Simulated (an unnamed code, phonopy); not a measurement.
# Volume dependence of the highest zone-centre phonon frequency of ScAl₃: power law against soft-mode law

## Problem

Small ScAl₃ particles strengthen aluminium alloys. A particle held in a matrix of slightly different lattice spacing is strained, and its vibration frequencies shift with its volume. A simple law for that shift saves a new phonon calculation at every volume, provided that it holds outside the range where it was fitted.

Consider the highest zone-centre mode of cubic ScAl₃ (space group Pm-3m, four atoms in the cell). Its frequency $\omega$ has been computed at five volumes $V$ with the density functional PBEsol, using the unnamed code for the force constants (by linear response) and phonopy for the phonons. The starting structure of one or more of the runs came from the Materials Project. The frequencies are harmonic and belong to the static lattice, and $V_0$ is the volume of zero static pressure at this level of theory.

| quantity | symbol | value | unit | origin |
| --- | --- | --- | --- | --- |
| withheld volume over V₀ | $v^*$ | 1.05 | – | setting of the series |
| frequency at V₀ | $\omega_0$ | 337.06 | cm⁻¹ | computed [1] |
| frequency at 0.97 V₀ (first fitted row) | $\omega_a$ | 353.63 | cm⁻¹ | computed [1] |
| frequency at 1.03 V₀ (last fitted row) | $\omega_b$ | 321.21 | cm⁻¹ | computed [1] |

[1] Computed: unnamed-code runs, post-processed by phonopy 4.10.0, DFT PBEsol, scalar-relativistic, plane waves, PAW; PAW set soft_1.

The two remaining frequencies are 345.25 cm⁻¹ at $0.985\,V_0$ and 329.05 cm⁻¹ at $1.015\,V_0$, where the static pressures are 1.43 and −1.32 GPa. A sixth volume, $1.05\,V_0$, is withheld from the fit.

1. Derive a power law from a constant Grüneisen parameter, and a rival law from a force constant linear in volume. How does the Grüneisen parameter change with volume in each?
2. Fit the power law to the five rows. What do the residuals say about the mode?
3. Find the Grüneisen parameter of the rival law, and predict the frequency at the withheld volume from both laws.
4. How fast does the frequency rise with pressure at $V_0$?
5. Which law predicts the withheld volume better, and why?

## Two laws for one mode

The mode Grüneisen parameter is defined by

$$\gamma=-\frac{d\ln\omega}{d\ln V}.$$

The first approximation takes $\gamma$ as constant. Integration from $V_0$ gives

$$\omega=\omega_0\left(\frac{V}{V_0}\right)^{-\gamma}.$$

With $X=100\ln(V/V_0)$ and $Y=100\ln(\omega/\omega_0)$ this is a straight line of slope $-\gamma$.

The rival law starts from $\omega^2$, which is a force constant over an effective mass. The mass is taken as fixed, so the pattern of displacements must not change with volume. The force constant is taken as a short-range term that falls linearly with volume, less a long-range term that hardly changes. If $\gamma_0$ is the Grüneisen parameter at $V_0$, the slope of $\omega^2$ in $V/V_0$ must be $-2\gamma_0\omega_0^2$, and

$$\omega^2=\omega_0^2\left[1-2\gamma_0\left(\frac{V}{V_0}-1\right)\right].$$

This is Cochran's form. It vanishes at $V/V_0=1+1/(2\gamma_0)$. The picture of competing forces belongs to ionic crystals; for this metallic compound the law serves only as a rival form.

The laws differ in curvature. Writing $\gamma'=d\gamma/d\ln V$ at $V_0$, one has to second order

$$Y=-\gamma_0X-\frac{\gamma'}{200}X^2,$$

with $\gamma'=0$ for the power law and $\gamma'=\gamma_0(1+2\gamma_0)$ for the soft-mode law.

## The straight line and its residuals

In the next table $u$ and $w$ are $X$ and $Y$ less their means, and the sums of the last two columns are $S_{xx}$ and $S_{xy}$.

Fitted rows; u = X less its mean, w = Y less its mean; the sums of the last two columns are S_xx and S_xy (computed: unnamed-code runs, post-processed by phonopy 4.10.0, DFT PBEsol, scalar-relativistic, plane waves, PAW; PAW set soft_1):

| V/V₀ | ω (cm⁻¹) | P (GPa) | X | Y | u | w | u² | u·w |
| --- | --- | --- | --- | --- | --- | --- | --- | --- |
| 0.97 | 353.63 | 2.97 | −3.046 | 4.799 | −3.0236 | 4.8034 | 9.142 | −14.524 |
| 0.985 | 345.25 | 1.43 | −1.511 | 2.401 | −1.4886 | 2.4054 | 2.216 | −3.581 |
| 1 | 337.06 | 0.00 | 0.000 | 0.000 | 0.0224 | 0.0044 | 0.001 | 0.000 |
| 1.015 | 329.05 | −1.32 | 1.489 | −2.405 | 1.5114 | −2.4006 | 2.284 | −3.628 |
| 1.03 | 321.21 | −2.54 | 2.956 | −4.817 | 2.9784 | −4.8126 | 8.871 | −14.334 |
| sum |  |  | −0.112 | −0.022 |  |  | 22.514 | −36.067 |
| mean |  |  | −0.0224 | −0.0044 |  |  |  |  |

Least squares gives the slope and the intercept:

$$-\gamma=\frac{S_{xy}}{S_{xx}}=\frac{-36.067}{22.514}=-1.602,$$

$$a=\bar Y+\gamma\bar X=-0.0044-(-1.602)(-0.0224)=-0.0403.$$

The power law therefore has $\gamma=1.60$.

Residuals of the line, Y less (intercept + slope × X) (arithmetic):

| X | Y | line | residual |
| --- | --- | --- | --- |
| −3.046 | 4.799 | 4.8394 | −0.0404 |
| −1.511 | 2.401 | 2.3803 | 0.0207 |
| 0.000 | 0.000 | −0.0403 | 0.0403 |
| 1.489 | −2.405 | −2.4257 | 0.0207 |
| 2.956 | −4.817 | −4.7758 | −0.0412 |

The scatter $s$ is the root of the sum of squared residuals divided by $5-2=3$, which gives $s=0.044$, in per cent of $\omega$. The residuals are not random: both end rows lie below the line and the three middle rows above it. The mode thus has a $\gamma$ that grows with volume.

The size of this growth follows in round numbers. Relative to the centre, the ends at $|X|\approx3$ are low by about 0.08, so $9\gamma'/200\approx0.08$ and $\gamma'\approx1.8$.

## Extrapolation to the withheld volume

At the withheld volume $X^*=100\ln1.05=4.879$. The power law gives

$$Y^*=-0.0403-1.602\times4.879=-7.856,$$

$$\omega^*_{\rm pow}=337.06\ \text{cm}^{-1}\times\exp(-0.07856)=311.59\ \text{cm}^{-1}.$$

The formal standard error of this prediction, again in per cent of $\omega$, is

$$\sigma_{\rm pred}=s\sqrt{1+\frac15+\frac{(X^*-\bar X)^2}{S_{xx}}}=0.044\sqrt{1.2+\frac{4.901^2}{22.514}}=0.066.$$

Since the scatter of computed rows is misfit and rounding, this figure is a guide without a confidence level.

The soft-mode law is drawn through the first and last fitted rows. Its slope in $V/V_0$ is

$$c=\frac{321.21^2-353.63^2}{1.03-0.97}\ \text{cm}^{-2}=-3.646\times10^{5}\ \text{cm}^{-2},$$

and its prediction is

$$\omega^*_{\rm soft}=\sqrt{321.21^2-3.646\times10^{5}\times0.02}\ \text{cm}^{-1}=309.65\ \text{cm}^{-1}.$$

The line reaches zero at

$$v_c=1.03+\frac{321.21^2}{3.646\times10^{5}}=1.31.$$

This far extrapolation is no forecast of an instability, but it measures how fast the force constant falls. It gives $\gamma_0=1/[2(v_c-1)]\approx1.6$, the same as the power law within rounding. The soft-mode curvature is then $\gamma'\approx1.6\times4.2\approx7$, against 1.8 for the mode itself.

## Pressure coefficient

With $B_0=-dP/d\ln V$, the pressures on either side of $V_0$ give

$$B_0=\frac{1.43+1.32}{\ln(1.015/0.985)}\ \text{GPa}=91.7\ \text{GPa}.$$

The chain rule then gives

$$\frac{d\omega}{dP}=\frac{\gamma\omega_0}{B_0}=\frac{1.60\times337.06}{91.7}=5.88\ \text{cm}^{-1}/\text{GPa}.$$

## Curvature decides between the laws

The reference is a phonon calculation at the withheld volume with the same functional and settings, so the comparison tests the volume laws and not PBEsol.

| quantity | by hand | reference | unit | hand value less reference |
| --- | --- | --- | --- | --- |
| frequency at 1.05 V₀, power law | 311.59 | 311.02 (a) | cm⁻¹ | +0.57 (+0.2 %) |
| the same, soft-mode law | 309.65 | 311.02 (a) | cm⁻¹ | −1.4 (−0.4 %) |

(a) Full calculation of the withheld volume, by unnamed-code runs, post-processed by phonopy 4.10.0, DFT PBEsol, scalar-relativistic, plane waves, PAW; PAW set soft_1.

The power law predicts the withheld volume better. It comes out high and the soft-mode law low, as their curvatures require. The miss of the power law is more than twice its formal standard error, which points to a missing term.

That term has the right size. At $X^*$ the neglected curvature lowers $Y$ by about $1.8\times24/200\approx0.22$, of which the fitted intercept already supplies 0.04. The remaining 0.18 % accounts for the miss.

The soft-mode law has too much curvature, by about 5. It is exact at two rows that lie about 8 and 2 units of $X$ from the withheld one, so it should be low by roughly $5\times8\times2/200=0.4$ %, as found. A power law drawn through the same two rows would be high by only about 0.1 %, so the ranking does not come from the different ways of fixing the two lines.

## What limits the accuracy

Within the computed series the limiting input is $\gamma$. The prediction scales as $1.05^{-\gamma}$, so a change of 0.1 in $\gamma$, about its drift across the fitted rows, moves the frequency by 0.5 %. The error of a constant $\gamma$ grows roughly as the square of the distance from $V_0$, and the power law should not be carried far beyond the volume tested here.

For a real crystal the computed volume matters as well. Since $\omega$ scales as $V^{-\gamma}$, an error of 1 % in the equilibrium volume would shift the frequency by about 1.6 %, more than the miss of either law.

Measured cost of this study's runs, whether or not they are used above (unnamed code, PBEsol, ScAl3, 4 atoms, k-mesh 10×10×10, cutoff 420 eV), all on 8 threads of Arm Neoverse V1, shared host:

| run | q-mesh | runs | wall time |
| --- | --- | --- | --- |
| cell relaxation | – | 2 | 2.4 to 2.5 s each |
| DFPT phonons | 2×2×2 | 6 | 54 to 60 s each |
| SCF | – | 5 | 0.73 to 1.1 s each |
